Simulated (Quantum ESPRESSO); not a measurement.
Two runs for the O K edge of atom 3 in SrMoO3 (Pm-3m). Run A: Quantum ESPRESSO XSpectra, PBEsol, excited-electron core hole (neutral cell), 10-atom cell with 5.8 Å between holes, 7×7×7 k points, dipole transitions, Lorentzian half width 0.4 eV. Run B differs in one choice.

Energy from the energy zero of the input (xe0, at the border of filled and empty states); intensity scaled to a mean of 1 over the first 20 eV:

```tsv
E (eV)	A	B
-2.0	0.08	0.07
-1.4	0.11	0.09
-0.8	0.21	0.15
-0.2	0.56	0.35
0.4	0.92	0.62
1.0	0.71	0.71
1.6	0.63	1.03
2.2	1.00	1.59
2.8	1.54	2.19
3.4	2.10	2.33
4.0	2.08	2.41
4.6	1.95	1.48
5.2	1.51	1.03
5.8	1.04	0.62
6.4	0.70	0.58
7.0	0.61	0.75
7.6	0.81	0.64
8.2	0.97	0.89
8.8	1.03	0.91
9.4	1.16	1.19
10.0	1.32	1.71
10.6	1.50	1.45
11.2	1.21	1.01
11.8	0.96	0.75
12.4	0.70	0.56
13.0	0.50	0.47
13.6	0.41	0.47
14.2	0.42	0.56
14.8	0.53	0.82
15.4	0.79	0.91
16.0	0.89	1.03
16.6	1.04	1.03
17.2	1.14	0.85
17.8	0.94	0.81
18.4	0.82	0.70
19.0	0.69	0.58
19.6	0.54	0.50
20.2	0.46	0.43
20.8	0.43	0.41
21.4	0.40	0.37
22.0	0.36	0.38
22.6	0.38	0.40
23.2	0.45	0.57
23.8	0.53	0.59
24.4	0.63	0.68
25.0	0.69	0.79
25.6	0.69	0.75
26.2	0.77	0.99
26.8	0.89	1.11
27.4	0.96	1.02
28.0	0.99	0.98
28.6	0.99	1.10
29.2	1.12	1.21
29.8	1.18	1.02
30.4	1.13	1.07
31.0	1.25	1.04
31.6	1.09	0.83
```

What was changed?
a) the k mesh of the field
b) the broadening
c) the size of the supercell
d) the k mesh of the spectrum

(c): run B changes the supercell atoms from 10 to 5. Against the first run the r.m.s. difference is 24 %. The highest intensity below 16 eV goes from 3.6 eV (2.18) to 3.9 eV (2.51). Other settings could leave a like mark; this is the one that was changed.

Wall times in the study that this comes from, which may hold more runs than are used here (PBEsol, SrMoO3, cutoff 50 Ry), all on 4 MPI ranks of Intel Xeon Platinum 8259CL at 2.50GHz (Skylake/Cascade Lake), shared host:

| program | run | atoms | k-mesh | core hole | wall time |
| --- | --- | --- | --- | --- | --- |
| Quantum ESPRESSO's pw.x | SCF | 5 | 7×7×7 | – | 33 s |
| Quantum ESPRESSO's pw.x | SCF | 10 | 6×6×6 | XCH | 1.7 min |
| Quantum ESPRESSO's xspectra.x | absorption spectrum | 10 | 7×7×7 | XCH | 8.1 min |
| Quantum ESPRESSO's pw.x | SCF (altered settings) | 5 | 6×6×6 | XCH | 34 s |
| Quantum ESPRESSO's xspectra.x | absorption spectrum (altered settings) | 5 | 7×7×7 | XCH | 1.7 min |

Each time is that of one step. Some steps read the files of earlier runs, which need not all be listed here.

[Banner, clock and machine lines of the logs are left out without a mark of their own.]

[Logs are printed without paths, hosts, clocks, repeated set-up lines and the standing remarks that a program may print on its own settings, such as how far it seeks lower states.]

[Hosts, paths, dates, database ids (printed as entryN), source tags and the programs' standing remarks are cut or masked in the printed files.]

[Lists of maxima count a maximum above −3 eV only where it reaches 4 % of the highest in the window and stands out from its surroundings by 2 % of it (1.5 % where it reaches 55 %); shoulders and weaker maxima are passed over, and of the rest the first, up to two pre-edge ones and the few strongest are named.]

[This study's Quantum ESPRESSO runs used version 7.5.]
